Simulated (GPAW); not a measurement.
Consider LiB (P6_3/mmc).

```cif
data_structure
_symmetry_space_group_name_H-M 'P 1'
_symmetry_Int_Tables_number 1
_cell_length_a 4.0097
_cell_length_b 4.0097
_cell_length_c 3.0954
_cell_angle_alpha 90.000
_cell_angle_beta 90.000
_cell_angle_gamma 120.000
_cell_volume 43.10
loop_
_atom_site_label
_atom_site_type_symbol
_atom_site_fract_x
_atom_site_fract_y
_atom_site_fract_z
_atom_site_occupancy
B1 B 0.00000 0.00000 0.75000 1
B2 B 0.00000 0.00000 0.25000 1
Li3 Li 0.66667 0.33333 0.75000 1
Li4 Li 0.33333 0.66667 0.25000 1
```

Absorber: atom 1, with 2 B at 1.55 Å (linear, site symmetry -6m2). Method: GPAW, LDA, excited-electron core hole (neutral cell), 12-atom cell with 5.1 Å between holes, 6×6×6 k points, dipole transitions, Gaussian full width 0.9 eV up to 4 eV, rising linearly to 3.5 eV at 25 eV.

Predict the near-edge structure at the B K edge.

Main maxima up to 24 eV above the zero (height): 1.2 eV (0.86), 4.3 eV (1.99), 7.5 eV (1.76), 11.5 eV (1.00) and 19.4 eV (1.15). A K edge sees empty p states on the absorber. The total-energy difference is 189.71 eV. One term is added: -5.56 eV, since the hole is spin-paired here and a spin-polarised one costs that much less in the free atom (computed apart). The photon energy is then 184.15 eV. The functional leaves an error in such absolute values: in the free atom LDA prices this hole 2.2 eV below PBE (computed apart), and PBE is itself good to a few eV.

The B K spectrum (energy from the lowest empty level; intensity scaled to a mean of 1 over the first 20 eV; polarised curves are means over the symmetry-equivalent atoms):

```csv
E (eV),isotropic,ε ⊥ c,ε ∥ c
-2.0,0.00,0.00,0.00
-1.5,0.00,0.00,0.00
-1.0,0.00,0.00,0.00
-0.5,0.07,0.10,0.01
0.0,0.35,0.52,0.02
0.5,0.66,0.97,0.05
1.0,0.84,1.23,0.06
1.5,0.82,1.20,0.06
2.0,0.71,1.02,0.09
2.5,0.70,0.96,0.18
3.0,0.92,1.22,0.31
3.5,1.33,1.76,0.47
4.0,1.85,2.39,0.76
4.5,1.95,2.45,0.96
5.0,1.61,1.94,0.95
5.5,1.39,1.65,0.86
6.0,1.32,1.59,0.78
6.5,1.33,1.57,0.85
7.0,1.56,1.71,1.27
7.5,1.76,1.80,1.68
8.0,1.59,1.58,1.61
8.5,1.15,1.12,1.22
9.0,0.79,0.75,0.85
9.5,0.65,0.67,0.63
10.0,0.70,0.78,0.53
10.5,0.83,0.97,0.55
11.0,0.95,1.10,0.66
11.5,1.00,1.09,0.81
12.0,0.95,0.96,0.94
12.5,0.88,0.82,0.98
13.0,0.78,0.73,0.88
13.5,0.67,0.65,0.71
14.0,0.56,0.57,0.56
14.5,0.50,0.49,0.51
15.0,0.48,0.44,0.56
15.5,0.52,0.42,0.70
16.0,0.59,0.44,0.89
16.5,0.69,0.50,1.08
17.0,0.81,0.59,1.25
17.5,0.93,0.70,1.38
18.0,1.03,0.81,1.46
18.5,1.10,0.91,1.49
19.0,1.14,0.97,1.48
19.5,1.15,0.99,1.46
20.0,1.13,0.98,1.44
20.5,1.10,0.93,1.42
21.0,1.04,0.86,1.40
21.5,0.97,0.78,1.36
22.0,0.91,0.70,1.34
22.5,0.87,0.63,1.35
23.0,0.85,0.58,1.40
23.5,0.86,0.55,1.48
24.0,0.88,0.53,1.57
24.5,0.89,0.52,1.63
25.0,0.89,0.52,1.64
25.5,0.88,0.51,1.61
26.0,0.84,0.50,1.54
26.5,0.80,0.48,1.45
27.0,0.76,0.47,1.35
27.5,0.72,0.46,1.24
28.0,0.68,0.46,1.11
28.5,0.63,0.47,0.95
29.0,0.58,0.48,0.77
29.5,0.53,0.50,0.59
30.0,0.49,0.51,0.45
30.5,0.46,0.52,0.34
```

The holes are only 5.1 Å apart, so the shape is probably not converged with cell size; no larger cell was run here. The structure is a computed Materials Project entry and may be a hypothetical form.

Measured cost of the runs behind these results (GPAW, LDA, LiB, cutoff 500 eV), all on 4 MPI ranks of AMD EPYC 7R13 (Zen 3), shared host:

| run | atoms | k-mesh | spectrum's k-mesh | empty bands | core hole | wall time |
| --- | --- | --- | --- | --- | --- | --- |
| SCF | 4 | 7×7×8 | – | – | – | 9.2 s |
| core-level spectrum | 12 | 5×5×5 | 6×6×6 | 80 | XCH | 91 s |

[Banner, clock and machine lines of the logs are left out without a mark of their own.]

[Logs are printed without paths, hosts, clocks, repeated set-up lines and the standing remarks that a program may print on its own settings, such as how far it seeks lower states.]

[Hosts, paths, dates, database ids (printed as entryN), source tags and the programs' standing remarks are cut or masked in the printed files.]

[Lists of maxima count a maximum above −3 eV only where it reaches 4 % of the highest in the window and stands out from its surroundings by 2 % of it (1.5 % where it reaches 55 %); shoulders and weaker maxima are passed over, and of the rest the first, up to two pre-edge ones and the few strongest are named.]
